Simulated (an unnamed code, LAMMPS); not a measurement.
# Molecular dynamics of glassy 75Sc2O3-25SiO2 (mol %) (72 atoms)

How do the atoms of glassy 75Sc2O3-25SiO2 (mol %) (72 atoms) move, and what local order do they keep?

Program: the unnamed code. Level of theory: Kohn-Sham DFT, PBE, PAW (set soft_2), plane waves. Results are calculated unless marked as measured.

Report form: the programs' logs are mostly left out.

## Step 1: Starting point

The cell holds 72 atoms: 24 Sc, 4 Si and 44 O. Its edges and angles: a = 9.736 Å, b = 9.736 Å, c = 9.736 Å, α = 90.0°, β = 90.0°, γ = 90.0°. 72 atoms (24 Sc, 4 Si, 44 O) placed at random at 3.36 g/cm³, melted at 4000 K for 10 ps at fixed volume with the Morse and Coulomb pair potential with partial charges (Pedone, Malavasi, Menziani, Cormack and Segre, J. Phys. Chem. B 110, 11780 (2006)). Quenched from 4000 K to 300 K at 5 K/ps and fixed volume, held 10 ps at zero pressure.

Before any run, some limits are plain. The quench rate of 5 K/ps far exceeds what a furnace or splat quench reaches, so expect more defects and frozen-in strain than in a real sample. The network of bonds at the start is that of the classical potential that made the cell. The Brillouin zone is sampled at Γ only, in a cell whose shortest periodic width is 10 Å.

## Step 2: How the cell was made

A classical potential makes the cell.

This step: classical MD, Morse and Coulomb pair potential with partial charges (Pedone, Malavasi, Menziani, Cormack and Segre, J. Phys. Chem. B 110, 11780 (2006)) (LAMMPS 22 Jul 2025 - Update 4).

Contents of in.lmp:

```
# melt-quench of Sc24Si4O44
units metal
atom_style charge
boundary p p p
region box block 0 9.7842 0 9.7842 0 9.7842
create_box 3 box
mass 1 44.9559   # Sc
mass 2 28.0850   # Si
mass 3 15.9990   # O
create_atoms 1 random 24 255545 NULL overlap 1.5 maxtry 2000
create_atoms 2 random 4 255552 NULL overlap 1.5 maxtry 2000
create_atoms 3 random 44 255559 NULL overlap 1.5 maxtry 2000
pair_style hybrid/overlay pedone 5.5 coul/long 8.0
pair_coeff * * coul/long
pair_coeff 1 3 pedone 0.000333 3.144445 3.200000 2.6   # Sc-O
pair_coeff 2 3 pedone 0.340554 2.006700 2.100000 1   # Si-O
pair_coeff 3 3 pedone 0.042395 1.379316 3.618701 22   # O-O
set type 1 charge 1.8
set type 2 charge 2.4
set type 3 charge -1.2
kspace_style pppm 1.0e-4
neigh_modify delay 0 every 1 check yes
thermo_style custom step time temp pe press density
thermo_modify norm yes
timestep 0.002
thermo 100
min_style cg
minimize 1e-4 1e-4 200 2000
reset_timestep 0
velocity all create 4000 255546 mom yes dist gaussian
fix lim all nve/limit 0.05
fix lan all langevin 4000 4000 0.2 255547 zero yes
thermo 500
run 1000 post no
# [... 7 lines left out ...]
fix md all nvt temp 4000 300 0.2
run 370000 post no
unfix md
thermo 1666
fix md all npt temp 300 300 0.2 iso 0 0 2
run 5000 post no
unfix md
write_dump all custom glass.dump id type xs ys zs modify sort id
```

Started as:

```
$ lmp -in in.lmp -log none -nocite
```

## Step 3: Dynamics started at 900 K

Without a thermostat the total energy must stay constant, which tests forces and time step. The time step is 1.0 fs.

Contents of input.yaml:

```yaml
crystal:
  lattice:
    - [9.73579, 0.0, 0.0]
    - [0.0, 9.73579, 0.0]
    - [0.0, 0.0, 9.73579]
  atoms:
    - { symbol: Sc, position: [0.27496, 0.62585, 0.14846] }
    - { symbol: Sc, position: [0.83903, 0.95867, 0.98219] }
    - { symbol: Sc, position: [0.83659, 0.67037, 0.439] }
    - { symbol: Sc, position: [0.04166, 0.19325, 0.04556] }
    - { symbol: Sc, position: [0.66018, 0.38847, 0.38886] }
    - { symbol: Sc, position: [0.32683, 0.97424, 0.16499] }
    - { symbol: Sc, position: [0.99993, 0.62819, 0.97739] }
    - { symbol: Sc, position: [0.6355, 0.13733, 0.1685] }
[... 60 atom lines left out ...]
    - { symbol: O, position: [0.42378, 0.78049, 0.20541] }
    - { symbol: O, position: [0.0648, 0.71641, 0.16783] }
    - { symbol: O, position: [0.50324, 0.6144, 0.96637] }
    - { symbol: O, position: [0.46295, 0.10095, 0.27611] }
kpoints:
  mp_grid: { grid: [1, 1, 1] }
hamiltonian:
  xc: pbe
scf:
  occupations: { method: fermi_dirac, width: 0.078 }
output:
  forces: true
md:
  timestep: 1.0
  n_steps: 200
  ensemble: nve
  temperature: 900
  initial_velocities: maxwell_boltzmann
  seed: 1504
```

Started as:

```
$ dft run input.yaml --threads 4 --pin off --max-ram 8192MiB --backend cpu --events-out ev --progress --plain --runs-dir out
```

Run time: 16 min. Hardware: 4 threads of Arm Neoverse V2, shared host; peak memory 1.3 GiB.

The program notes that it switched symmetry off.

The trajectory, sampled:

```
time (fs)  T (K)  potential (meV/atom)  conserved (meV/atom)
      0.0    900                   0.0                  0.00
     13.0    659                  30.7                  0.01
     27.0    632                  34.1                  0.00
     40.0    725                  22.3                  0.00
     53.0    651                  31.7                  0.03
     67.0    652                  31.6                  0.00
     80.0    590                  39.5                  0.04
     93.0    782                  15.0                  0.00
    107.0    742                  20.2                  0.00
    120.0    656                  31.1                  0.02
    133.0    669                  29.5                  0.02
    147.0    711                  24.1                  0.00
    160.0    705                  24.8                  0.01
    173.0    633                  34.0                  0.01
    187.0    718                  23.2                 -0.02
    200.0    730                  21.8                  0.02
```

Mean square displacement from the first frame to the last: Sc 0.052 Å², Si 0.040 Å², O 0.090 Å².

Mean square displacement against time lag:

```
time lag (fs)   O (Å²)  Sc (Å²)  Si (Å²)
          1.0   1.0e-4   3.9e-5   7.1e-5
          5.0  0.00252   9.6e-4  0.00173
          9.0  0.00778  0.00305  0.00515
         13.0   0.0151  0.00620  0.00942
         17.0   0.0236   0.0103   0.0135
         21.0   0.0324   0.0151   0.0168
         25.0   0.0408   0.0204   0.0189
         29.0   0.0485   0.0261   0.0200
         34.0   0.0569   0.0334   0.0209
         38.0   0.0627   0.0392   0.0218
         42.0   0.0677   0.0447   0.0232
         46.0   0.0720   0.0499   0.0251
         50.0   0.0757   0.0546   0.0272
         54.0   0.0788   0.0589   0.0289
         58.0   0.0813   0.0626   0.0301
         62.0   0.0833   0.0659   0.0307
         67.0   0.0855   0.0694   0.0311
         71.0   0.0872   0.0717   0.0318
         75.0   0.0889   0.0736   0.0333
         79.0   0.0907   0.0753   0.0357
         83.0   0.0926   0.0766   0.0388
         87.0   0.0944   0.0779   0.0423
         91.0   0.0959   0.0790   0.0456
         95.0   0.0972   0.0800   0.0483
        100.0   0.0985   0.0812   0.0504
```

Over the second half of 200 fs the temperature averages 689 K with swings of 42 K r.m.s. The conserved energy stays within 0.10 meV/atom, peak to peak. From first frame to last O has the largest mean square displacement, 0.090 Å² at the end; the farthest move is 0.93 Å. The mean temperature of 689 K lies well off the 900 K of the input: without a thermostat, part of the starting kinetic energy flows into potential energy (about half from a start near a minimum). The count of bonds goes from 150 in the first frame to 157 in the last, by one set of cutoffs: 2 pairs passed out of them and 9 came within. The run spans 0.20 ps, too short for its means to be equilibrium values.

## Step 4: Local order late in the run

The g(r) is a mean over the second half; what follows it is taken at the last frame.

Density 3.41 g/cm³, 12.82 Å³ an atom.

Mean of 14 frames. g(r), total and by pair (bins of 0.2 Å):

| r (Å) | total | O-O | O-Sc | O-Si | Sc-Sc | Sc-Si | Si-Si |
| --- | --- | --- | --- | --- | --- | --- | --- |
| 1.50 | 0.17 | 0.00 | 0.00 | 2.44 | 0.00 | 0.00 | 0.00 |
| 1.70 | 0.65 | 0.00 | 0.00 | 9.59 | 0.00 | 0.00 | 0.00 |
| 1.90 | 0.70 | 0.00 | 1.70 | 0.04 | 0.00 | 0.00 | 0.00 |
| 2.10 | 2.25 | 0.00 | 5.54 | 0.00 | 0.00 | 0.00 | 0.00 |
| 2.30 | 0.96 | 0.04 | 2.32 | 0.00 | 0.00 | 0.00 | 0.00 |
| 2.50 | 0.51 | 0.76 | 0.55 | 0.00 | 0.00 | 0.00 | 0.00 |
| 2.70 | 0.92 | 2.26 | 0.18 | 0.00 | 0.00 | 0.07 | 0.00 |
| 2.90 | 0.90 | 2.02 | 0.15 | 0.35 | 0.39 | 0.57 | 0.00 |
| 3.10 | 1.06 | 1.81 | 0.23 | 0.27 | 1.67 | 2.06 | 0.00 |
| 3.30 | 1.18 | 1.59 | 0.35 | 0.64 | 2.52 | 3.14 | 0.00 |
| 3.50 | 1.08 | 1.00 | 0.54 | 1.39 | 2.48 | 3.07 | 0.00 |
| 3.70 | 0.95 | 0.58 | 0.91 | 1.32 | 2.06 | 1.03 | 1.41 |
| 3.90 | 1.04 | 0.65 | 1.27 | 1.17 | 1.55 | 0.60 | 1.73 |
| 4.10 | 0.98 | 0.79 | 1.19 | 1.54 | 0.71 | 0.34 | 0.00 |
| 4.30 | 0.98 | 0.84 | 1.18 | 1.59 | 0.47 | 0.70 | 0.69 |
| 4.50 | 1.12 | 0.76 | 1.56 | 1.45 | 0.52 | 0.91 | 1.65 |
| 4.70 | 1.06 | 0.76 | 1.46 | 1.05 | 0.48 | 1.16 | 0.88 |

Bonds by pair of elements; cutoffs follow the first minimum of g(r), held within bounds set by covalent radii, and pairs that aren't listed don't count as bonded:

| pair A-B | cutoff (Å) | bonds | mean length (Å) | spread (Å) | shortest (Å) | B about A | A about B |
| --- | --- | --- | --- | --- | --- | --- | --- |
| O-Sc | 2.88 | 141 | 2.19 | 0.184 | 1.88 | 3.21 | 5.88 |
| O-Si | 2.16 | 16 | 1.68 | 0.064 | 1.55 | 0.364 | 4 |

How many atoms have how many bonded neighbours:

```
element  mean  2   3   4  5   6  7
      O  3.57  1  19  22  2   0  0
     Sc  5.88  0   0   0  6  15  3
     Si     4  0   0   4  0   0  0
```

Bond angles, per cent of each kind in bins of 5°:

```csv
angle (°),O-Sc-O,Sc-O-Sc,Sc-O-Si,O-Si-O
55–60,0.6,0.0,0.0,0.0
60–65,0.9,0.0,0.0,0.0
65–70,3.2,0.0,0.0,0.0
70–75,7.5,0.6,0.0,0.0
75–80,10.1,1.7,0.0,0.0
80–85,11.2,1.7,0.0,0.0
85–90,8.1,5.7,2.9,0.0
90–95,8.3,16.6,11.4,4.2
95–100,8.3,15.4,0.0,16.7
100–105,5.5,10.9,2.9,12.5
105–110,4.9,8.0,8.6,20.8
110–115,5.5,8.6,14.3,16.7
115–120,2.6,4.6,8.6,20.8
120–125,0.9,4.6,11.4,4.2
125–130,1.7,3.4,8.6,4.2
130–135,2.3,5.7,5.7,0.0
135–140,1.4,5.1,11.4,0.0
140–145,3.7,2.3,0.0,0.0
145–150,1.4,1.7,8.6,0.0
150–155,1.1,1.7,2.9,0.0
155–160,3.5,0.6,0.0,0.0
160–165,3.5,0.0,0.0,0.0
165–170,2.0,1.1,0.0,0.0
170–175,1.4,0.0,2.9,0.0
175–180,0.6,0.0,0.0,0.0
```

Bond angles (no mean is given where the spread exceeds 20°):

| angle | count | mean (°) | spread (°) |
| --- | --- | --- | --- |
| O-Sc-O | 348 | - | - |
| Sc-O-Sc | 175 | 109 | 19.2 |
| Sc-O-Si | 35 | 121 | 19.3 |
| O-Si-O | 24 | 109 | 8.7 |

Bond length by coordination (bonds to H left out):

| element | coordination | atoms | mean bond length (Å) |
| --- | --- | --- | --- |
| O | 2 | 1 | 1.78 |
| O | 3 | 19 | 2.04 |
| O | 4 | 22 | 2.19 |
| O | 5 | 2 | 2.32 |
| Sc | 5 | 6 | 2.14 |
| Sc | 6 | 15 | 2.19 |
| Sc | 7 | 3 | 2.24 |

First main peaks of g(r), for some of the pairs, lie near 2.8 Å (O-O), 2.1 Å (O-Sc), 1.7 Å (O-Si) and 3.3 Å (Sc-Si). With the cutoffs above, 50 % of O atoms have 4, 62 % of Sc atoms have 6 and all Si atoms have 4 bonded neighbours.

## Step 5: Single point at the last frame

The last frame is solved again with fuller output, to read the electronic structure of a thermally displaced geometry.

Contents of input.yaml:

```yaml
crystal:
  lattice:
    - [9.73579, 0.0, 0.0]
    - [0.0, 9.73579, 0.0]
    - [0.0, 0.0, 9.73579]
  atoms:
    - { symbol: Sc, position: [0.27091, 0.61577, 0.17498] }
    - { symbol: Sc, position: [0.84041, 0.95616, 0.98926] }
    - { symbol: Sc, position: [0.83037, 0.68902, 0.42642] }
    - { symbol: Sc, position: [0.04753, 0.20916, 0.03083] }
    - { symbol: Sc, position: [0.66107, 0.37519, 0.39203] }
    - { symbol: Sc, position: [0.30047, 0.99237, 0.14488] }
    - { symbol: Sc, position: [0.0093, 0.63405, 0.99008] }
    - { symbol: Sc, position: [0.62357, 0.13379, 0.1695] }
[... 60 atom lines left out ...]
    - { symbol: O, position: [0.40621, 0.77741, 0.17962] }
    - { symbol: O, position: [0.07184, 0.71041, 0.18593] }
    - { symbol: O, position: [0.49558, 0.60912, 0.9643] }
    - { symbol: O, position: [0.44672, 0.1003, 0.27933] }
kpoints:
  mp_grid: { grid: [1, 1, 1] }
hamiltonian:
  xc: pbe
scf:
  occupations: { method: fixed }
output:
  forces: true
  stress: true
  populations: true
  dos:
    method: { smearing: { sigma: 0.08 } }
    de: 0.1
    projected: { site_lists: { O: [O], Sc: [Sc], Si: [Si] } }
  eigenvalues: true
  write_density: true
  write_potential: true
  volumetric_format: npy
  elf: true
```

Elapsed: 13 s, on 4 threads; peak memory 1.2 GiB; 49 s of CPU time.

The run gave:

```yaml
free_energy: -78891.4394 eV
free_energy_per_atom: -1095.7144 eV/atom
scf_cycles: 10
pressure: -3.16 GPa
r_m_s_force_component: 0.9663 eV/Å
longest_force: 4.13 eV/Å
fermi_energy: 7.195 eV
spacing_of_highest_filled_and_lowest_empty_level: 3.216 eV
spilling_of_the_projection: 0.004636
```

Neighbours are counted within 2.88 Å (O-Sc), 2.16 Å (O-Si), the cutoffs taken from the dynamics.

Length of the force by element and coordination:

```
element  coordination  atoms  mean length of the force (eV/Å)  spread  least  most
      O           all     44                             1.39   0.710  0.272  2.93
      O             2      1                             1.37       0   1.37  1.37
      O             3     19                             1.54   0.748  0.272  2.93
      O             4     22                             1.26   0.640  0.286  2.67
      O             5      2                             1.36   0.923  0.433  2.28
     Sc           all     24                             1.21   0.647  0.190  2.85
     Sc             5      6                             1.19   0.804  0.406  2.85
     Sc             6     15                             1.25   0.632  0.190  2.74
     Sc             7      3                             1.05   0.155  0.886  1.26
     Si           all      4                             3.49   0.402   3.13  4.13
```

Löwdin charges by element and coordination (they lack the spilled electrons, 0.035 e an atom on average):

| element | coordination | atoms | mean charge (e) | spread | least | most |
| --- | --- | --- | --- | --- | --- | --- |
| O | all | 44 | -0.745 | 0.0347 | -0.831 | -0.658 |
| O | 2 | 1 | -0.765 | 0 | -0.765 | -0.765 |
| O | 3 | 19 | -0.750 | 0.0395 | -0.831 | -0.658 |
| O | 4 | 22 | -0.738 | 0.0314 | -0.806 | -0.672 |
| O | 5 | 2 | -0.751 | 0.0012 | -0.752 | -0.750 |
| Sc | all | 24 | 1.21 | 0.0549 | 1.12 | 1.30 |
| Sc | 5 | 6 | 1.22 | 0.0573 | 1.13 | 1.30 |
| Sc | 6 | 15 | 1.20 | 0.0564 | 1.12 | 1.28 |
| Sc | 7 | 3 | 1.21 | 0.035 | 1.16 | 1.23 |
| Si | all | 4 | 1.58 | 0.0306 | 1.56 | 1.64 |

Density of states as counts of states in windows of 1 eV (from the Fermi level), total and the larger projections:

```
from (eV)  to (eV)  total   O p  Sc d
      -14       -8    0.0   0.0   0.0
       -8       -7    2.0   1.3   0.1
       -7       -6    6.0   3.8   0.3
       -6       -5    6.4   4.7   0.5
       -5       -4   20.9  15.6   1.9
       -4       -3   56.6  44.8   8.3
       -3       -2   68.1  55.6   9.8
       -2       -1   66.9  58.1   6.8
       -1        0   36.6  33.3   2.4
        0        1    0.6   0.5   0.0
        1        3    0.0   0.0   0.0
        3        4   32.8   2.5  27.8
        4        5   69.5   5.6  59.7
```

The curve was stored every 0.10 eV, coarse against its broadening of 0.08 eV, so these counts are rough.

With fixed occupations the program's Fermi level is the highest filled level; weight inside the gap is the broadening of levels at its edges.

Between -26 and -14 eV lie 106 more states.

The stored curve holds about 370 of the 544 electrons; the rest, give or take the few that broadening carries across the Fermi level, lie in deeper levels below its range.

The levels nearest the highest filled one (over half full), pooled over k-points and spins:

```
level less the highest filled one (eV)  occupation
                                -0.424           2
                                -0.343           2
                                -0.194           2
                                -0.142           2
                                -0.117           2
                                     0           2
                                  3.22           0
                                  3.37           0
                                  3.44           0
                                  3.50           0
                                  3.57           0
                                  3.59           0
```

(Part 1 of 2 ends here.)

[Logs are printed without paths, hosts, clocks, repeated set-up lines and the standing remarks that a program may print on its own settings, such as how far it seeks lower states.]

[Hosts, paths, dates, database ids (printed as entryN), source tags and the programs' standing remarks are cut or masked in the printed files.]
